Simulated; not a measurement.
# InP (F-43m): from the cell to its phonons, part 2 of 2

How does InP (F-43m) vibrate, and is this structure a minimum?

DFT PBE, scalar-relativistic, plane waves, PAW.

So far. Step 4 (Tight relaxation): The forces vanish by symmetry and the pressure is 0.004 GPa, within the tolerances set. The cell now holds 26.45 Å³/atom. The relaxed cell has a = 5.959 Å (conventional setting).

The database entry behind the starting cell differs from later determinations by our own check (0.1 to 0.3 % short, probably kX units), so it need not match the best structure at ambient conditions.

In doubt: the program warns that the response may not be converged on this k-mesh, which bears on the force constants and all frequencies.

### Step 5. Zone-centre response

The zone centre is the only wavevector solved here; it holds the modes that light can see, as far as symmetry allows. The response to a homogeneous field gives the Born charges and the dielectric tensor.

File input.yaml:

```yaml
crystal:
  lattice:
    - [0.0, 2.9796455332, 2.9796455332]
    - [2.9796455332, 0.0, 2.9796455332]
    - [2.9796455332, 2.9796455332, 0.0]
  atoms:
    - { symbol: In, position: [0.0, 0.0, 0.0] }
    - { symbol: P, position: [0.25, 0.25, 0.25] }
kpoints:
  mp_grid: { grid: [10, 10, 10] }
hamiltonian:
  xc: pbe
scf:
  occupations: { method: fixed }
output:
  eigenvalues: true
phonons:
  method: dfpt
  dielectric: true
  rigid_motions: translations
```

Command:

```console
$ dft run input.yaml --threads 4 --pin off --max-ram 7168MiB --backend cpu --events-out ev --progress --plain --runs-dir out
```

Numbers of over 12 decimals in the logs are rounded to 6 here.

The program printed:

```text
[...]
Crystal: 2 atoms, lattice volume = 52.908 Å³
Basis set: ecut = 420 eV, 1037 PW (Γ), exchange–correlation on 60×60×60 points (8 copies of the dense FFT grid, shifted against one another)
Bands: 13, of which v1, the nominal top of the filled ones, is band 9 counted from 1 (8 counted from 0)
Symmetry: 24 space group operations
k-points: 171 of 1000 (irreducible under 4 space group operations, time reversal used)
[...]
SCF iter   1: F=—  HF=-6354.010494 eV  |F-HF|=—  |Δ(HF+E_count)|=         —  Δρ=1.96e-3  dr2=4.56e-3  ethr=1.77e-3  ⟨swp⟩=5.0  Hψ=11712  notcnv=0  defer=318
[...]
SCF iter   8: F=-6354.008347 eV  HF=-6354.008347 eV  |F-HF|=1.82e-11  |Δ(HF+E_count)|=  7.28e-12  Δρ=2.74e-7  dr2=2.58e-11  ethr=1.00e-12  ⟨swp⟩=11.7  Hψ=15820  notcnv=0
SCF 1 converged in 8 iterations: F = -6354.008347 eV  dr2 = 2.58e-11
[...]
NSCF: frozen V_eff on 2 k-points
DFPT response loops at Γ: preconditioner auto → none (the input reference at scf.mixing.eps_inf says where Resta's filter doesn't serve); β = 0.50; Broyden in place of MSR1
── the response to a field inside a basis, on 12×12×12 k-points: an SCF that follows is theirs, and a resumed run solves both again ──
Bands: 10, of which v1, the nominal top of the filled ones, is band 9 counted from 1 (8 counted from 0)
k-points: 182
[...]
Eigensolver: Dense (182 Hₖ)
SCF iter   1: F=—  HF=-6354.006906 eV  |F-HF|=—  |Δ(HF+E_count)|=         —  Δρ=7.46e-5  dr2=1.11e-6  ethr=1.00e-1
[...]
SCF iter   3: F=-6354.006909 eV  HF=-6354.006908 eV  |F-HF|=1.02e-7  |Δ(HF+E_count)|=   5.42e-7  Δρ=1.45e-5  dr2=2.97e-8  ethr=8.18e-10
SCF 1 converged in 3 iterations: F = -6354.006909 eV  dr2 = 2.97e-8
[...]
WARN: field response: ε∞ stands inside a basis, on 12×12×12 points; the force constants stand on the 10×10×10 k-mesh, whose period is 9.27 times the interband length at k = (0.0000, 0.0000, 0.0000), direct gap 0.443 eV, under 14: take them and everything formed from them as unconverged, and compare with a denser kpoints.mp_grid
SCF converged after 8 iterations
Free energy (F): -6354.008347 eV
[...]
Internal energy: -6354.008347 eV  (E = F + TS)
E sigma→0 (E₀):  -6354.008347 eV
Fermi energy:    6.378653 eV
[...]
--- Band table (eV; the first three rows and the last of 171) ---
  k-point 0: bands = [... 5 lower, -4.8082, 6.3787, 6.3787, 6.3787, 6.8217, 10.4660, 10.4660, 10.4660]
  k-point 1: bands = [... 5 lower, -4.7022, 5.1920, 6.2650, 6.2650, 7.6760, 10.5097, 10.6409, 10.6409]
  k-point 2: bands = [... 5 lower, -4.3982, 3.7346, 6.0051, 6.0051, 8.0518, 10.9962, 10.9962, 11.0589]
  k-point 170: bands = [... 5 lower, -2.6628, 1.0303, 3.4280, 4.1114, 10.2031, 10.7745, 11.7596, 13.1359]
--- Phonons (Γ-DFPT): 2 representative perturbations + reference, on 171 of 1000 k-points (Σ response iterations 6) ---
  k mesh reduced under 4 symmetry operations, with k and −k counted as one. Each operation leaves every solved perturbation unchanged. A smaller set is not considered because the run solves the response to a homogeneous field
  ASR residual: 1.017e-4 → 0.000e0 eV/Å²; symmetrization residual: 2.038e-6 eV/Å²
  ASR residual per site (eV/Å²): 6.19e-5 1.02e-4
  Γ frequencies (cm⁻¹): 0.00 0.00 0.00 284.15 284.15 284.15
  ε∞ (high-frequency dielectric tensor):
       11.869337     0.000000    -0.000000
        0.000000    11.869337     0.000000
       -0.000000     0.000000    11.869337
  ε⁰ (static dielectric tensor: ions relaxed, cell fixed):
       15.072301     0.000000    -0.000000
        0.000000    15.072301     0.000000
       -0.000000     0.000000    15.072301
  ε⁰ − ε∞ (ionic part):
        3.202963     0.000000     0.000000
        0.000000     3.202963     0.000000
        0.000000     0.000000     3.202963
  softest optical mode at Γ: 284.15 cm⁻¹; the repairs (sum rule, projections) moved no ω² at Γ by more than (1.00 cm⁻¹)²
  Born effective charges Z* (e; rows j = field, columns β = displacement):
    site 0:
         2.60440    0.00000   -0.00000
        -0.00000    2.60440    0.00000
         0.00000    0.00000    2.60440
    site 1:
        -2.60440   -0.00000    0.00000
         0.00000   -2.60440   -0.00000
        -0.00000   -0.00000   -2.60440
  Z* charge neutrality: 9.056e-4 e pre-enforcement
  solved inside a basis spanned on kpoints, on 12×12×12 k-points transformed towards the longest dipole: ε∞ is read to err by 4.0e-2, Z* by 1.4e-2 e (field_mesh: kpoints solves on kpoints); Z* is corrected for what the basis lacks
  optical modes at Γ without the LO–TO term, one row a degenerate level:
      ω (cm⁻¹)  modes    IR ((D/Å)²/amu)
        284.15      3            19.2455
  optical modes at Γ + LO–TO along q̂ = [1.0000, 0.0000, 0.0000]:
      ω (cm⁻¹)  modes    IR ((D/Å)²/amu)
        284.15      2            12.8303
        320.20      1             6.4152
  optical modes at Γ + LO–TO along q̂ = [0.0000, 1.0000, 0.0000]:
      ω (cm⁻¹)  modes    IR ((D/Å)²/amu)
        284.15      2            12.8303
        320.20      1             6.4152
  optical modes at Γ + LO–TO along q̂ = [0.0000, 0.0000, 1.0000]:
      ω (cm⁻¹)  modes    IR ((D/Å)²/amu)
        284.15      2            12.8303
        320.20      1             6.4152
```

Elapsed: 15 s, on 4 threads of Intel Xeon 6975P-C (Granite Rapids), shared host; peak memory 0.83 GiB; 54 s of CPU time.

This step gave:

| Item | Value |
| --- | --- |
| sum-rule residual before enforcement | 1.02e-4 eV/Å² |
| miss of the charge sum rule | 9.06e-4 e |
| estimated error of the dielectric tensor | 0.04044 |
| estimated error of the Born charges | 0.01430 e |
| point group | -43m |
| highest optical mode at the zone centre (no LO-TO term) | 284.1 cm⁻¹ |
| lowest optical zone-centre mode | 284.1 cm⁻¹ |
| mean high-frequency dielectric constant | 11.87 |
| largest Born charge (third of the trace) | 2.604 e |
| mean static dielectric constant | 15.07 |
| top of the zone-centre spectrum with the field | 320.2 cm⁻¹ |

Without the LO-TO term. Patterns of degenerate modes are one choice out of their space. The modes at Γ (shares of kinetic energy by element, %):

```tsv
mode	frequency (cm⁻¹)	symmetry	In %	P %
1	0.0	acoustic	79	21
2	0.0	acoustic	79	21
3	0.0	acoustic	79	21
4	284.1	T2	21	79
5	284.1	T2	21	79
6	284.1	T2	21	79
```

Displacements in mode 5 (284.1 cm⁻¹), the largest set to 1:
```
In1  0.00 -0.27  0.00
P2   0.00  1.00  0.00
```

Optical modes at the zone centre, without and with the macroscopic field of the longitudinal modes; each column is sorted by frequency, so a row need not hold one and the same mode. Modes with and without the field, by row:

```tsv
rank among optical modes	no field (cm⁻¹)	q along (1, 0, 0) (cm⁻¹)
1	284.1	284.1
2	284.1	284.1
3	284.1	320.2
```

Born charge (rows field, columns displacement) (e), principal values of the symmetric part by kind of site:

```tsv
atom	atoms with these values	low	middle	high	mean
In1	1	2.60	2.60	2.60	2.60
P2	1	-2.60	-2.60	-2.60	-2.60
```

In full for P2:

```
-2.60  0.00  0.00
 0.00 -2.60  0.00
 0.00  0.00 -2.60
```

High-frequency dielectric tensor:

```
11.87  0.00  0.00
 0.00 11.87  0.00
 0.00  0.00 11.87
```

Static dielectric tensor (ions relaxed, fixed cell):

```
15.07  0.00  0.00
 0.00 15.07  0.00
 0.00  0.00 15.07
```

Transverse modes. Infrared lines, with heights relative to the strongest:

```tsv
position (cm⁻¹)	label	relative intensity
284	T2	100
```

Before it was imposed, the acoustic sum rule was missed by 1.0e-4 eV/Å² and the charge sum rule by 9.1e-4 e. Small misses are needed for a sound result but don't prove that mesh and cutoff are converged. The lowest optical mode is real, 284 cm⁻¹.

The log warns of the k mesh: “the force constants stand on the 10×10×10 k-mesh, whose period is 9.27 times the interband length at k = (0.0000, 0.0000, 0.0000), direct gap 0.443 eV, under 14: take them and everything formed from them as unconverged”.

### Step 6. Results

| Item | Value |
| --- | --- |
| space group after relaxation (within 0.01 Å) | F-43m |
| volume per atom | 26.5 Å³ |
| gap on the k-mesh | 0.443 eV |
| highest optical mode at the zone centre (no LO-TO term) | 284 cm⁻¹ |
| top of the zone-centre spectrum with the field | 320 cm⁻¹ |
| lowest optical zone-centre mode | 284 cm⁻¹ |
| mean high-frequency dielectric constant | 11.9 |
| mean static dielectric constant | 15.1 |
| largest Born charge (third of the trace) | 2.60 e |
| imaginary modes at Γ (the only wavevector solved) | none |

In words: The structure is stable against zone-centre distortions, since no mode there is imaginary; other wavevectors were not solved, so zone-boundary instabilities are untested. Without the field, the optical modes at Γ form one degenerate level at 284 cm⁻¹. No dispersion was computed. The highest mode in this list at Γ, 284.1 cm⁻¹, is mostly motion of P (79 % of the kinetic energy). With the macroscopic field of the longitudinal modes the top of the zone-centre spectrum lies at 320 cm⁻¹, against 284 cm⁻¹ without it. Lattice motion raises the mean dielectric constant from 11.87 to 15.07. The strongest infrared line is at 284 cm⁻¹. With the field response the log warns that the k mesh is coarse for the force constants too, so the frequencies may not be converged. These are harmonic frequencies at zero temperature: anharmonic shifts, linewidths and thermal expansion are left out.

[Logs are printed without paths, hosts, clocks, repeated set-up lines and the standing remarks that a program may print on its own settings, such as how far it seeks lower states.]

[Hosts, paths, dates, database ids (printed as entryN), source tags and the programs' standing remarks are cut or masked in the printed files.]
